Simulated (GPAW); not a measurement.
**LiCuSO (model structure): what the settings do to the optical spectrum**

Aim: to see which settings the spectrum of LiCuSO (model structure) depends on, and what each costs. The structure is a model built here, which may or may not match a known phase. It was built so: 1 of the 2 O atoms of the cell replaced by S in the C2/m structure of LiCuO2. The cell given below was relaxed beforehand with the unnamed code.

Program: GPAW 26.7.0. Level of theory: DFT, LDA, plane-wave PAW (GPAW data sets), scalar-relativistic, RPA, optical limit. Results are calculated unless marked as measured.

### 1. The structure

Symmetry: Cm, No. 8, monoclinic system. Conventional cell: a = 5.965 Å, b = 2.848 Å, c = 5.833 Å, α = 90.00°, β = 104.35°, γ = 90.00°. Nearest to Cu lie 2 O at 1.92 Å and 3 S at 2.17 to 2.48 Å and 1 Li at 2.46 Å. S has 3 Cu at 2.17 to 2.48 Å and 1 Li at 2.52 Å nearest. O has 2 Cu at 1.92 Å and 3 Li at 1.93 to 1.97 Å nearest. Nearest to Li lie 3 O at 1.93 to 1.97 Å and 1 Cu at 2.46 Å and 1 S at 2.52 Å. 1 of the 2 O atoms of the cell replaced by S in the C2/m structure of LiCuO2. Farther neighbours and most contacts between anions are not listed.

### 2. Ground state

The self-consistent density comes first; it also tells whether there is a gap, which decides the occupations and the need for a Drude term.

This step: DFT, LDA, plane-wave PAW (GPAW data sets), scalar-relativistic, ground state (GPAW 26.7.0).

The input, gs.py:

```python
from ase import Atoms
from ase.dft.bandgap import bandgap
from gpaw import GPAW, PW, FermiDirac

atoms = Atoms(['Cu', 'S', 'O', 'Li'],
              cell=[[2.94590129, -1.42385278, -0.46592641],
                    [2.94590129, 1.42385278, -0.46592641],
                    [-3.58091195, 0.00000000, 6.28781844]],
              scaled_positions=[[0.02097795, 0.02097795, 0.95572370],
                                [0.55051558, 0.55051558, 0.19602943],
                                [0.41188608, 0.41188608, 0.73534477],
                                [0.01662039, 0.01662039, 0.61290210]],
              pbc=[True, True, True])
atoms.calc = GPAW(mode=PW(500), xc='LDA', kpts={'size': (9, 9, 4), 'gamma': True},
                  occupations=FermiDirac(0.05), maxiter=150, txt='gs.txt')
print('energy (eV)', atoms.get_potential_energy())
print('Fermi level (eV)', atoms.calc.get_fermi_level())
print('valence electrons', atoms.calc.get_number_of_electrons())
print('gap (eV)', bandgap(atoms.calc, output=None)[0])
print('direct gap (eV)', bandgap(atoms.calc, direct=True, output=None)[0])
atoms.calc.write('gs.gpw')
```

The run is started by

```sh
OMP_NUM_THREADS=1 python gs.py
```

Numbers of over 12 decimals in the logs are rounded to 6 here.

Log:

```text
__  _  _
 | _ |_)|_||  |
 |__||  | ||/\| - 26.7.0

Versions:
  Python: 3.12.14
  ASE:    3.29.0
  Numpy:  2.5.5
  Scipy:  1.18.1
  Libxc:  7.0.0

Input parameters:
  mode=PW(ecut=500.0),
  kpts=MonkhorstPack(size=(9, 9, 4), gamma=True),
  maxiter=150,
  occupations=Occupations(name='fermi-dirac', width=0.05, fixmagmom=False),
  xc=XC(name='LDA')

Diagonalizing LCAO Hamiltonian
Converting LCAO to pw mode

       Cu

[...]
| band index |      eig [eV] | occ [0-2] |
|          0 |       -12.771 |     2.000 |
|        ... |               |           |
|          3 |        -0.034 |     2.000 |
|          4 |         0.556 |     2.000 |
[...]
|         17 |        16.231 |     0.000 |
|         18 |        17.255 |     0.000 |

No gap
No difference between direct/indirect transitions

--- standard output ---
energy (eV) -20.087946
Fermi level (eV) 4.851372
valence electrons 24.0
gap (eV) 0.0
direct gap (eV) 0.0
[key lines of the parts left out:]
Converged in 11 steps
Free energy:     -20.092003
dipole moment: (-19.809633, -0.000000, 11.080449)  # |e|*Ang
```

It took 67 s on 1 thread of Arm Neoverse V1, shared host; peak memory 0.2 GiB.

This run has no spin polarisation, although Cu can carry a moment.

Numbers from this step:

* energy: -20.09 eV
* Fermi energy: 4.851 eV
* electrons: 24

There are states at the Fermi level within the smearing, so the occupations stay smeared and the carriers get a Drude term.

### 3. Bands for the response

At the fixed density, many empty bands are solved on the mesh of the response, since the spectrum sums over them.

This step: DFT, LDA, plane-wave PAW (GPAW data sets), scalar-relativistic, bands at fixed density (GPAW 26.7.0).

The input, nscf.py:

```python
from ase.dft.bandgap import bandgap
from gpaw import GPAW, FermiDirac

calc = GPAW('gs.gpw').fixed_density(kpts={'size': (14, 14, 6), 'gamma': True}, nbands=34, convergence={'bands': 28},
                                    occupations=FermiDirac(0.05), txt='nscf.txt')
print('gap (eV)', bandgap(calc, output=None)[0])
print('direct gap (eV)', bandgap(calc, direct=True, output=None)[0])
calc.write('full.gpw', mode='all')
```

The run is started by

```sh
OMP_NUM_THREADS=1 python nscf.py
```

Log:

```text
Diagonalizing LCAO Hamiltonian
Converting LCAO to pw mode
convergence criteria:
- Maximum integral of absolute [eigenst]ate change: 4e-08 eV^2 / valence electron
maximum number of iterations: 150

SCF iterations
|iter     |      energy | eigst |  dens |
|iter:   1||             | +2.52 |       |
|iter:   2||             | +0.86 |       |
|iter:   3||             | -0.45 |       |
[...]
|iter:   7||             | -5.71 |       |
|iter:   8||             | -7.02 |       |
|iter:   9||             | -7.74c|       |
SCF steps: 9
  __  _  _
 | _ |_)|_||  |
 |__||  | ||/\| - 26.7.0

Versions:
  Python: 3.12.14
  ASE:    3.29.0
  Numpy:  2.5.5
  Scipy:  1.18.1
  Libxc:  7.0.0

Input parameters:
  mode=PW(ecut=500.0),
  convergence={'bands': 28},
  gpts=array([18, 18, 40]),
  kpts=MonkhorstPack(size=(14, 14, 6), gamma=True),
  maxiter=150,
  nbands=34,
  occupations=Occupations(name='fermi-dirac', width=0.05, fixmagmom=False),
  parallel={},
  xc=XC(name='LDA')

--- standard output ---
gap (eV) 0.0
direct gap (eV) 0.0
```

It took 4.8 min on 1 thread; peak memory 0.5 GiB.

### 4. Dielectric function, RPA

Transitions between filled and empty bands, summed over the zone, give the optical response, so mesh, band count and broadening shape it.

The induced potential is part of this response.

This step: DFT, LDA, plane-wave PAW (GPAW data sets), scalar-relativistic, RPA, optical limit (GPAW 26.7.0).

The input, df.py:

```python
from gpaw.response.df import DielectricFunction

df = DielectricFunction('full.gpw', frequencies={'type': 'nonlinear', 'domega0': 0.03, 'omega2': 8},
                        ecut=50,
                        eta=0.1,
                        nbands=28,
                        rate=0.03,
                        txt='df.txt')
for direction in ['x', 'y', 'z']:
    df.get_dielectric_function(xc='RPA', direction=direction, filename=f'df_{direction}.csv')
```

The run is started by

```sh
OMP_NUM_THREADS=1 python df.py
```

Log:

```text
Using integrator: PointIntegrator
NonLinearFrequencyDescriptor(from 0.000 to 41.107 eV, 439 points)
Nonperiodic BCs:  [False False False]
Using integrator: PointIntegrator
NonLinearFrequencyDescriptor(from 0.000 to 41.107 eV, 439 points)
Nonperiodic BCs:  [False False False]
Using integrator: PointIntegrator

Calculating chi0 body with:
    Ground state adapter containing:
    Number of spins: 1
    Number of kpoints: 1176
    Number of irreducible kpoints: 324
    Number of completely occupied states: 10
    Number of partially occupied states: 13

[...]
Integral kind: spectral function wings

Calculating drude chi0 with:
    Number of frequency points:439
    Plasma frequency decay rate: 0.03 eV

    Ground state adapter containing:
    Number of spins: 1
    Number of kpoints: 1176
    Number of irreducible kpoints: 324
    Number of completely occupied states: 10
    Number of partially occupied states: 13

Symmetries of q_c:
    Direct symmetries (Uq -> q): 2
    Indirect symmetries (TUq -> q): 2
In total 4 allowed symmetries.

324 groups of equivalent kpoints. 72.448980% reduction.

Integral kind: intraband
Plasma frequency:
[[3.42+0.j   0.  -0.j   0.  -1.51j]
 [0.  -0.j   3.95-0.j   0.  +0.j  ]
 [0.  -1.51j 0.  +0.j   2.31-0.j  ]]
```

Wall time 57 s (1 thread); peak memory 0.33 GiB.

The Im ε has structure finer than the step of the table below, so its rows give means over 0.5 eV, whole bins alone (the curve runs from 0.305 to 21.1 eV). Peaks (eV: height): E ∥ x 0.72: 25.3, 6.12: 4.77; E ∥ y 0.72: 31.4, 1.84: 20.6; E ∥ z 0.78: 10.2, 6.28: 4.01.

Sum at mesh points, not converged in k. The Im ε by photon energy; means over each step:

```
photon energy (eV)  E ∥ x  E ∥ y  E ∥ z
               1.0   16.2   23.6   8.06
               1.5   5.71   18.8   3.62
               2.0   2.89   16.2   2.87
               2.5   2.15   8.90   2.04
               3.0   2.74   6.91   1.86
               3.5   2.59   4.40   1.21
               4.0   1.45   3.49  0.883
               4.5   1.42   2.93   1.70
               5.0   1.70   3.20   2.70
               5.5   3.07   3.37   3.48
               6.0   4.20   4.11   3.50
               6.5   4.11   3.17   3.52
               7.0   4.45   2.44   2.68
               7.5   4.29   2.65   2.80
               8.0   3.74   2.68   2.98
               8.5   2.93   2.90   3.16
               9.0   3.05   3.14   3.36
               9.5   2.93   3.76   3.33
              10.0   2.68   3.25   2.98
              10.5   2.52   2.69   3.07
              11.0   2.53   2.25   2.74
              11.5   2.41   1.88   2.47
              12.0   2.19   1.79   2.41
              12.5   1.94   1.68   2.45
              13.0   1.65   1.58   2.23
              13.5   1.41   1.74   2.03
              14.0   1.44   1.68   1.94
              14.5   1.47   1.53   1.85
              15.0   1.59   1.51   1.89
              15.5   1.58   1.20   1.71
              16.0   1.47   1.03   1.55
              16.5   1.25   1.02   1.43
              17.0   1.14   1.01   1.31
              17.5   1.06   1.09   1.17
              18.0  0.960   1.01   1.13
              18.5  0.839  0.968   1.02
              19.0  0.811  0.891  0.862
              19.5  0.731  0.812  0.772
              20.0  0.683  0.765  0.727
              20.5  0.619  0.663  0.648
```

### 5. Fewer bands

Against step 4, at the same geometry, the band count changes.

How many empty bands does the window need?

Changes to df.py since step 4:

```diff
@@ -5,6 +5,6 @@
                         eta=0.1,
-                        nbands=28,
+                        nbands=17,
                         rate=0.03,
                         txt='df.txt')
-for direction in ['x', 'y', 'z']:
+for direction in ['x']:
     df.get_dielectric_function(xc='RPA', direction=direction, filename=f'df_{direction}.csv')
```

The run is started by

```sh
OMP_NUM_THREADS=1 python df.py
```

Log:

```text
Using integrator: PointIntegrator
NonLinearFrequencyDescriptor(from 0.000 to 28.364 eV, 384 points)
Nonperiodic BCs:  [False False False]
Using integrator: PointIntegrator
NonLinearFrequencyDescriptor(from 0.000 to 28.364 eV, 384 points)
Nonperiodic BCs:  [False False False]
Using integrator: PointIntegrator

Calculating chi0 body with:
    Ground state adapter containing:
    Number of spins: 1
    Number of kpoints: 1176
    Number of irreducible kpoints: 324
    Number of completely occupied states: 10
    Number of partially occupied states: 13

[...]
Integral kind: spectral function wings

Calculating drude chi0 with:
    Number of frequency points:384
    Plasma frequency decay rate: 0.03 eV

    Ground state adapter containing:
    Number of spins: 1
    Number of kpoints: 1176
    Number of irreducible kpoints: 324
    Number of completely occupied states: 10
    Number of partially occupied states: 13

Symmetries of q_c:
    Direct symmetries (Uq -> q): 2
    Indirect symmetries (TUq -> q): 2
In total 4 allowed symmetries.

324 groups of equivalent kpoints. 72.448980% reduction.

Integral kind: intraband
Plasma frequency:
[[3.42+0.j   0.  -0.j   0.  -1.51j]
 [0.  -0.j   3.95-0.j   0.  +0.j  ]
 [0.  -1.51j 0.  +0.j   2.31-0.j  ]]
```

Run time: 31 s. Hardware: 1 thread; peak memory 0.32 GiB.

The runs together. Im ε against photon energy; read off at these points:

```
photon energy (eV)  base run  fewer bands
              0.50      12.1         12.0
              0.72      25.3         25.0
              1.00      15.4         15.4
              1.50      5.17         5.19
              2.00      2.84         2.83
              2.50      1.98         1.98
              3.00      2.85         2.81
              3.50      2.82         2.86
              4.00      1.50         1.52
              4.50      1.55         1.52
              5.00      1.61         1.59
              5.50      3.05         3.08
              6.00      4.11         4.17
              6.12      4.75         4.90
              6.50      4.09         4.11
              7.00      4.68         4.61
              7.50      4.32            -
              8.00      3.85            -
              8.50      2.93            -
              9.00      3.21            -
              9.50      2.98            -
             10.00      2.75            -
             10.50      2.51            -
             11.00      2.54            -
             11.50      2.43            -
             12.00      2.15            -
             12.50      1.94            -
             13.00      1.69            -
             13.50      1.39            -
             14.00      1.46            -
             14.50      1.48            -
             15.00      1.62            -
             15.50      1.59            -
             16.00      1.49            -
             16.50      1.24            -
             17.00      1.15            -
             17.50      1.05            -
             18.00     0.959            -
             18.50     0.833            -
             19.00     0.821            -
             19.50     0.722            -
             20.00     0.691            -
             20.50     0.622            -
             21.00     0.584            -
```

The most distinct maxima of the Im ε (base run) lie at 0.72 and 6.12 eV, the highest at 0.716 eV.

### 6. Broadening, 0.02 eV

Only the lines' width or shape changes, not the transitions.

Changes to df.py since step 5:

```diff
@@ -4,4 +4,4 @@
                         ecut=50,
-                        eta=0.1,
-                        nbands=17,
+                        eta=0.02,
+                        nbands=28,
                         rate=0.03,
```

The run is started by

```sh
OMP_NUM_THREADS=1 python df.py
```

Log:

```text
Using integrator: PointIntegrator
NonLinearFrequencyDescriptor(from 0.000 to 41.107 eV, 439 points)
Nonperiodic BCs:  [False False False]
Using integrator: PointIntegrator
NonLinearFrequencyDescriptor(from 0.000 to 41.107 eV, 439 points)
Nonperiodic BCs:  [False False False]
Using integrator: PointIntegrator

Calculating chi0 body with:
    Ground state adapter containing:
    Number of spins: 1
    Number of kpoints: 1176
    Number of irreducible kpoints: 324
    Number of completely occupied states: 10
    Number of partially occupied states: 13

[...]
Integral kind: spectral function wings

Calculating drude chi0 with:
    Number of frequency points:439
    Plasma frequency decay rate: 0.03 eV

    Ground state adapter containing:
    Number of spins: 1
    Number of kpoints: 1176
    Number of irreducible kpoints: 324
    Number of completely occupied states: 10
    Number of partially occupied states: 13

Symmetries of q_c:
    Direct symmetries (Uq -> q): 2
    Indirect symmetries (TUq -> q): 2
In total 4 allowed symmetries.

324 groups of equivalent kpoints. 72.448980% reduction.

Integral kind: intraband
Plasma frequency:
[[3.42+0.j   0.  -0.j   0.  -1.51j]
 [0.  -0.j   3.95-0.j   0.  +0.j  ]
 [0.  -1.51j 0.  +0.j   2.31-0.j  ]]
```

The job ended after 57 s (1 thread; peak memory 0.33 GiB).

The Im ε has structure finer than the step of the table below, so its rows give means over 1 eV, whole bins alone (the curve runs from 0.305 to 21.1 eV). Peaks (eV: height): base run 0.7: 25.3, 6.1: 4.77; broadening, 0.02 eV 0.7: 43.6.

The runs together. Im ε against photon energy; means over each step:

```
photon energy (eV)  base run  broadening, 0.02 eV
                 1      14.8                 16.9
                 2      3.01                 2.67
                 3      2.63                 2.68
                 4      1.65                 1.55
                 5      1.89                 1.78
                 6      4.03                 4.21
                 7      4.34                 4.45
                 8      3.65                 3.70
                 9      2.98                 2.99
                10      2.68                 2.68
                11      2.51                 2.54
                12      2.19                 2.21
                13      1.64                 1.61
                14      1.44                 1.43
                15      1.56                 1.58
                16      1.45                 1.47
                17      1.14                 1.13
                18     0.958                0.957
                19     0.800                0.797
                20     0.675                0.667
```

### 7. Coarser mesh, 6×6×4

A change of the response mesh tests the sum over the zone.

This step: DFT, LDA, plane-wave PAW (GPAW data sets), scalar-relativistic, bands at fixed density (GPAW 26.7.0).

Changes to nscf.py since step 3:

```diff
@@ -3,3 +3,3 @@
 
-calc = GPAW('gs.gpw').fixed_density(kpts={'size': (14, 14, 6), 'gamma': True}, nbands=34, convergence={'bands': 28},
+calc = GPAW('gs.gpw').fixed_density(kpts={'size': (6, 6, 4), 'gamma': True}, nbands=34, convergence={'bands': 28},
                                     occupations=FermiDirac(0.05), txt='nscf.txt')
```

The run is started by

```sh
OMP_NUM_THREADS=1 python nscf.py
```

Log:

```text
Diagonalizing LCAO Hamiltonian
Converting LCAO to pw mode
convergence criteria:
- Maximum integral of absolute [eigenst]ate change: 4e-08 eV^2 / valence electron
maximum number of iterations: 150

SCF iterations
|iter     |      energy | eigst |  dens |
|iter:   1||             | +2.51 |       |
|iter:   2||             | +0.84 |       |
|iter:   3||             | -0.43 |       |
[...]
|iter:   7||             | -5.59 |       |
|iter:   8||             | -6.93 |       |
|iter:   9||             | -7.76c|       |
SCF steps: 9
  __  _  _
 | _ |_)|_||  |
 |__||  | ||/\| - 26.7.0

Versions:
  Python: 3.12.14
  ASE:    3.29.0
  Numpy:  2.5.5
  Scipy:  1.18.1
  Libxc:  7.0.0

Input parameters:
  mode=PW(ecut=500.0),
  convergence={'bands': 28},
  gpts=array([18, 18, 40]),
  kpts=MonkhorstPack(size=(6, 6, 4), gamma=True),
  maxiter=150,
  nbands=34,
  occupations=Occupations(name='fermi-dirac', width=0.05, fixmagmom=False),
  parallel={},
  xc=XC(name='LDA')

--- standard output ---
gap (eV) 0.0
direct gap (eV) 0.0
```

Run time: 44 s. Hardware: 1 thread; peak memory 0.21 GiB.

[end of part 1 of 2]

[Machine, clock and banner lines and Python warnings are left out of the logs.]

[Logs are printed without paths, hosts, clocks, repeated set-up lines and the standing remarks that a program may print on its own settings, such as how far it seeks lower states.]

[Hosts, paths, dates, database ids (printed as entryN), source tags and the programs' standing remarks are cut or masked in the printed files.]
